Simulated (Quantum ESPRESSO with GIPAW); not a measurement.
# 31P and 19F NMR of PNF2, calculated

Wanted: NMR shieldings for each site of PNF2.

Calculated with Quantum ESPRESSO with GIPAW 8.0dev (patched build); DFT, PBEsol, plane-wave PAW (pslibrary 1.0.0 recipes), scalar-relativistic, GIPAW; a patched development version of the program.

### 1. The structure

Symmetry: Cmc2_1, No. 36, orthorhombic system. The conventional cell has a = 8.690 Å, b = 5.380 Å, c = 4.860 Å, α = 90.00°, β = 90.00°, γ = 90.00°. Nearest to P lie 2 F at 1.56 Å and 2 N at 1.56 Å. Nearest to F lie 1 P at 1.56 Å. Nearest to N lie 2 P at 1.56 Å. Farther neighbours and most contacts between anions are not listed.

The cell is an entry of the Crystallography Open Database; it need not be the form that is stable at ambient conditions.

This structure had its atoms relaxed beforehand (DFT, PBEsol, plane-wave PAW (pslibrary 1.0.0 recipes), Quantum ESPRESSO with GIPAW), starting from the database entry, since shieldings follow bond lengths closely.

### 2. Ground state

GIPAW is a response on top of the ground state, so the wavefunctions come first. Their errors pass straight into the induced current, hence the tight threshold. No empty states are asked for: the response is solved without them. The mesh has a spacing of 0.46 Å⁻¹ at most. The PAW files were made with ld1.x from the pslibrary 1.0.0 recipes, with GIPAW reconstruction switched on (the recipe of F slightly mended, as the packaged one fails to give a sound file).

Input file scf.in:

```
&control
  calculation = 'scf'
  prefix = 'x'
  outdir = './tmp/'
  pseudo_dir = './'
/
&system
  ibrav = 0
  nat = 8
  ntyp = 3
  ecutwfc = 55
  ecutrho = 340
  nbnd = 24
/
&electrons
  conv_thr = 1.0d-10
  mixing_beta = 0.7
  electron_maxstep = 100
/
ATOMIC_SPECIES
  P 30.974 P.pbesol-n-kjpaw_psl.1.0.0-gipaw.UPF
  F 18.998 F.pbesol-n-kjpaw_psl.1.0.0-gipaw.UPF
  N 14.007 N.pbesol-n-kjpaw_psl.1.0.0-gipaw.UPF
CELL_PARAMETERS angstrom
  4.34500000 -2.69000000 0.00000000
  4.34500000 2.69000000 0.00000000
  0.00000000 0.00000000 4.86000000
ATOMIC_POSITIONS crystal
  P 0.86122442 0.13877558 0.49761960
  P 0.13877558 0.86122442 -0.00238040
  F 0.82083337 0.45111955 0.42324887
  F 0.17916663 0.54888045 0.92324887
  F 0.54888045 0.17916663 0.42324887
  F 0.45111955 0.82083337 0.92324887
  N 0.10130693 0.89869307 0.31688266
  N 0.89869307 0.10130693 0.81688266
K_POINTS automatic
  3 3 3 0 0 0
```

The run is started by

```console
mpirun -np 4 pw.x -nk 4 -in scf.in > scf.out
```

The log of the run:

```text
[...]
as large as its charge; the limit is 4.5
     Functions over the limit replaced by smooth ones with the moment of the charge, as mend_augmentation asks: 2
     This moves results (see INPUT_PW). Waves and levels in the save fit builds from 8.0dev_s219 on
     using ibrav=0 with symmetry is DISCOURAGED, use correct ibrav instead

     bravais-lattice index     =            0
     lattice parameter (alat)  =       9.6571  a.u.
     unit-cell volume          =     766.6637 (a.u.)^3
     number of atoms/cell      =            8
     number of atomic types    =            3
     number of electrons       =        48.00
     number of Kohn-Sham states=           24
     kinetic-energy cutoff     =      55.0000  Ry
     charge density cutoff     =     340.0000  Ry
     scf convergence threshold =      1.0E-10
     mixing beta               =       0.7000
     number of iterations used =            8  plain     mixing
     Exchange-correlation= SLA-PW-PSX-PSC
                           (   1   4  10   8   0   0   0)
[...]
P                 5.00    30.97400     P ( 1.00)
     F                 7.00    18.99800     F ( 1.00)
     N                 5.00    14.00700     N ( 1.00)

      4 Sym. Ops. (no inversion) found ( 2 have fractional translation)
[...]
number of k points=     8
[...]
Dense  grid:    81181 G-vectors     FFT dimensions: (  60,  60,  54)

     Smooth grid:    42241 G-vectors     FFT dimensions: (  45,  45,  48)

     Check: negative core charge=   -0.000004

     Initial potential from superposition of free atoms

     starting charge      47.9997, renormalised to      48.0000
     Starting wfcs are   32 randomized atomic wfcs

     Self-consistent Calculation

     iteration #  1     ecut=    55.00 Ry     beta= 0.70
     Davidson diagonalization with overlap
     ethr =  1.00E-02,  avg # of iterations =  2.0

     total energy              =    -399.10208827 Ry
     estimated scf accuracy    <       1.52679586 Ry

     iteration #  2     ecut=    55.00 Ry     beta= 0.70
     Davidson diagonalization with overlap
     ethr =  3.18E-03,  avg # of iterations =  3.0

     total energy              =    -399.63801926 Ry
     estimated scf accuracy    <       0.95010354 Ry

     iteration #  3     ecut=    55.00 Ry     beta= 0.70
     Davidson diagonalization with overlap
     ethr =  1.98E-03,  avg # of iterations =  2.0

     total energy              =    -399.76257375 Ry
     estimated scf accuracy    <       0.02886745 Ry

[...]
total energy              =    -399.78336194 Ry
[...]
iteration # 13     ecut=    55.00 Ry     beta= 0.70
     Davidson diagonalization with overlap
     ethr =  4.70E-13,  avg # of iterations =  4.0

     total energy              =    -399.78336194 Ry
     estimated scf accuracy    <          2.1E-10 Ry

     iteration # 14     ecut=    55.00 Ry     beta= 0.70
     Davidson diagonalization with overlap
     ethr =  4.37E-13,  avg # of iterations =  3.0

     End of self-consistent calculation
     [one-electron energies left out]

!    total energy              =    -399.78336194 Ry
     total all-electron energy =     -2381.524981 Ry
     estimated scf accuracy    <          2.6E-11 Ry

     The total energy is the sum of the following terms:
     one-electron contribution =    -151.73934740 Ry
     hartree contribution      =     100.19843233 Ry
     xc contribution           =     -58.39000072 Ry
     ewald contribution        =    -150.11911262 Ry
     one-center paw contrib.   =    -139.73333353 Ry

     convergence has been achieved in  14 iterations
[...]
JOB DONE.
```

Run time: 21 s. Hardware: 4 MPI ranks of Arm Neoverse V1, shared host; peak memory 0.69 GiB.

It converged in 14 cycles to an estimated accuracy of 3e-11 Ry, on 8 irreducible k-points.

### 3. GIPAW: job nmr

A uniform field breaks periodicity, so gipaw.x applies it as a wave of small q and takes the limit. It solves for the first-order states, builds the induced current and gets the field at each nucleus by Biot–Savart; the PAW spheres add what the smooth waves miss near the nuclei. pawproj makes the reconstruction use the PAW data sets' own projectors.

Input file nmr.in:

```
&inputgipaw
  job = 'nmr'
  prefix = 'x'
  tmp_dir = './tmp/'
  restart_mode = 'from_scratch'
  verbosity = 'low'
  q_gipaw = 0.01
  spline_ps = .true.
  conv_threshold = 1.0d-11
  use_nmr_macroscopic_shape = .false.
  pawproj(1) = .true.
  pawproj(2) = .true.
  pawproj(3) = .true.
/
```

The run is started by

```console
mpirun -np 4 gipaw.x -in nmr.in > nmr.out
```

The log of the run:

```text
[banner, memory and clock lines left out]
[a note of our patched build left out]

     Parallelizing q-star over 1 images

     IMPORTANT: XC functional enforced from input :
     Exchange-correlation= PBESOL
                           (   1   4  10   8   0   0   0)
     Any further DFT definition will be discarded
     Please, verify this is what you really want

     In N.pbesol-n-kjpaw_psl.1.0.0-gipaw.UPF the largest augmentation function (projectors 1 and 4, L = 1) is 9.4 times
     as large as its charge; the limit is 4.5
     Functions over the limit replaced by smooth ones with the moment of the charge, as in the saved run: 2

     Check: negative core charge=   -0.000004
[...]
alpha_pv=     49.7450 eV

     spline_ps is .false., expect some extrapolation errors

     q-space interpolation up to    66.00 Rydberg

     GIPAW job: nmr
     NMR macroscopic correction: no
[...]
Computing the magnetic susceptibility     isolve=0    ethr=  0.1000E-10
     Starting from scratch
     k-point #    1 of     8      pool #  1    cpu time:       1.2
[...]
End of magnetic susceptibility calculation

     f-sum rule (1st term):
           -42.8883         -0.0000          0.0000
            -0.0000        -42.8668          0.0000
             0.0000          0.0000        -42.8499

     f-sum rule (2nd term):
            -1.8248          0.0000          0.0000
            -0.0000         -1.8456          0.0000
             0.0000          0.0000         -1.8712

     f-sum rule (should be   -44.7010):
           -44.7131         -0.0000          0.0000
            -0.0000        -44.7124          0.0000
             0.0000          0.0000        -44.7211

[... susceptibilities left out ...]
     Contributions to the NMR chemical shifts: -------------------------------

     Macroscopic shape contribution in ppm:                    0.00
             0.0000          0.0000          0.0000
             0.0000          0.0000          0.0000
             0.0000          0.0000          0.0000

     Core contribution in ppm:

     Atom  1  P   pos: (  0.850244 -0.380289  0.473247)  core sigma:         907.87
     Atom  2  P   pos: (  0.850244  0.380289 -0.002264)  core sigma:         907.87
     Atom  3  F   pos: (  1.081471 -0.194613  0.402519)  core sigma:         305.83
     Atom  4  F   pos: (  0.619018  0.194613  0.878029)  core sigma:         305.83
     Atom  5  F   pos: (  0.619018 -0.194613  0.402519)  core sigma:         305.83
     Atom  6  F   pos: (  1.081471  0.194613  0.878029)  core sigma:         305.83
     Atom  7  N   pos: (  0.850244  0.419735  0.301362)  core sigma:         235.22
     Atom  8  N   pos: (  0.850244 -0.419735  0.776873)  core sigma:         235.22

     Bare contribution in ppm:

     Atom  1  P   pos: (  0.850244 -0.380289  0.473247)  bare sigma:         -39.53
[...]
Atom  2  P   pos: (  0.850244  0.380289 -0.002264)  bare sigma:         -39.53
[...]
Atom  3  F   pos: (  1.081471 -0.194613  0.402519)  bare sigma:          74.12
[...]
Atom  4  F   pos: (  0.619018  0.194613  0.878029)  bare sigma:          74.12
[...]
Atom  5  F   pos: (  0.619018 -0.194613  0.402519)  bare sigma:          74.12
[...]
Atom  6  F   pos: (  1.081471  0.194613  0.878029)  bare sigma:          74.12
[...]
Atom  7  N   pos: (  0.850244  0.419735  0.301362)  bare sigma:          20.07
[...]
Atom  8  N   pos: (  0.850244 -0.419735  0.776873)  bare sigma:          20.07
[...]
Diamagnetic contribution in ppm:

     Atom  1  P   pos: (  0.850244 -0.380289  0.473247)  dia sigma:          -2.08
[...]
Atom  2  P   pos: (  0.850244  0.380289 -0.002264)  dia sigma:          -2.08
[...]
Atom  3  F   pos: (  1.081471 -0.194613  0.402519)  dia sigma:          42.89
[...]
Atom  4  F   pos: (  0.619018  0.194613  0.878029)  dia sigma:          42.89
[...]
Atom  5  F   pos: (  0.619018 -0.194613  0.402519)  dia sigma:          42.89
[...]
Atom  6  F   pos: (  1.081471  0.194613  0.878029)  dia sigma:          42.89
[...]
Atom  7  N   pos: (  0.850244  0.419735  0.301362)  dia sigma:           7.16
[...]
Atom  8  N   pos: (  0.850244 -0.419735  0.776873)  dia sigma:           7.16
[...]
Paramagnetic contribution in ppm:

     Atom  1  P   pos: (  0.850244 -0.380289  0.473247)  para sigma:        -603.39
[...]
Atom  2  P   pos: (  0.850244  0.380289 -0.002264)  para sigma:        -603.39
[...]
Atom  3  F   pos: (  1.081471 -0.194613  0.402519)  para sigma:          85.12
[...]
Atom  4  F   pos: (  0.619018  0.194613  0.878029)  para sigma:          85.12
[...]
Atom  5  F   pos: (  0.619018 -0.194613  0.402519)  para sigma:          85.12
[...]
Atom  6  F   pos: (  1.081471  0.194613  0.878029)  para sigma:          85.12
[...]
Atom  7  N   pos: (  0.850244  0.419735  0.301362)  para sigma:         -61.86
[...]
Atom  8  N   pos: (  0.850244 -0.419735  0.776873)  para sigma:         -61.86
[...]
Paramagnetic US occ-occ contribution in ppm:

     Atom  1  P   pos: (  0.850244 -0.380289  0.473247)  para_oo sigma:          -5.20
[...]
Atom  2  P   pos: (  0.850244  0.380289 -0.002264)  para_oo sigma:          -5.20
[...]
Atom  3  F   pos: (  1.081471 -0.194613  0.402519)  para_oo sigma:          -3.85
[...]
Atom  4  F   pos: (  0.619018  0.194613  0.878029)  para_oo sigma:          -3.85
[...]
Atom  5  F   pos: (  0.619018 -0.194613  0.402519)  para_oo sigma:          -3.85
[...]
Atom  6  F   pos: (  1.081471  0.194613  0.878029)  para_oo sigma:          -3.85
[...]
Atom  7  N   pos: (  0.850244  0.419735  0.301362)  para_oo sigma:          -3.46
[...]
Atom  8  N   pos: (  0.850244 -0.419735  0.776873)  para_oo sigma:          -3.46
[...]
Paramagnetic US L_R Q_R contribution in ppm:

     Atom  1  P   pos: (  0.850244 -0.380289  0.473247)  para_lq sigma:          27.08
[...]
Atom  2  P   pos: (  0.850244  0.380289 -0.002264)  para_lq sigma:          27.08
[...]
Atom  3  F   pos: (  1.081471 -0.194613  0.402519)  para_lq sigma:        -308.04
[...]
Atom  4  F   pos: (  0.619018  0.194613  0.878029)  para_lq sigma:        -308.04
[...]
Atom  5  F   pos: (  0.619018 -0.194613  0.402519)  para_lq sigma:        -308.04
[...]
Atom  6  F   pos: (  1.081471  0.194613  0.878029)  para_lq sigma:        -308.04
[...]
Atom  7  N   pos: (  0.850244  0.419735  0.301362)  para_lq sigma:         -52.27
[...]
Atom  8  N   pos: (  0.850244 -0.419735  0.776873)  para_lq sigma:         -52.27
[...]
Total NMR chemical shifts in ppm: ---------------------------------------
     (adopting the Simpson convention for anisotropy and asymmetry)-----------

     Atom  1  P   pos: (  0.850244 -0.380289  0.473247)  Total sigma:         284.75
           242.0226          0.0000          0.0000
             0.0000        247.9615         -2.5608
            -0.0000         81.6581        364.2557

     P       1    anisotropy:    137.53    eta:    0.0680
[...]
Atom  2  P   pos: (  0.850244  0.380289 -0.002264)  Total sigma:         284.75
[... its tensor is left out ...]
     Atom  3  F   pos: (  1.081471 -0.194613  0.402519)  Total sigma:         196.07
           231.2404         68.1337        -27.6305
            82.7842        216.4081        -24.9250
           -29.5890        -28.7201        140.5545

     F       3    anisotropy:    169.08    eta:    0.1476
[...]
Atom  4  F   pos: (  0.619018  0.194613  0.878029)  Total sigma:         196.07
[... its tensor is left out ...]
     Atom  5  F   pos: (  0.619018 -0.194613  0.402519)  Total sigma:         196.07
[... its tensor is left out ...]
     Atom  6  F   pos: (  1.081471  0.194613  0.878029)  Total sigma:         196.07
[... its tensor is left out ...]
     Atom  7  N   pos: (  0.850244  0.419735  0.301362)  Total sigma:         144.86
           131.2299          0.0000         -0.0000
             0.0000        126.5424          7.3321
            -0.0000         20.2823        176.8209

     N       7    anisotropy:     53.25    eta:    0.2318
[...]
Atom  8  N   pos: (  0.850244 -0.419735  0.776873)  Total sigma:         144.86
[... its tensor is left out ...]
```

Elapsed: 2.1 min, on 4 MPI ranks; peak memory 0.45 GiB.

(Part 1 of 2 ends here.)

[Banner, clock, file and message-heading lines were taken out of the pw.x and gipaw.x logs.]

[Logs are printed without paths, hosts, clocks, repeated set-up lines and the standing remarks that a program may print on its own settings, such as how far it seeks lower states.]

[Hosts, paths, dates, database ids (printed as entryN), source tags and the programs' standing remarks are cut or masked in the printed files.]

[Where no reference line passes its bar on scatter, no shift is given, so a measured shift of this compound may stand uncompared.]
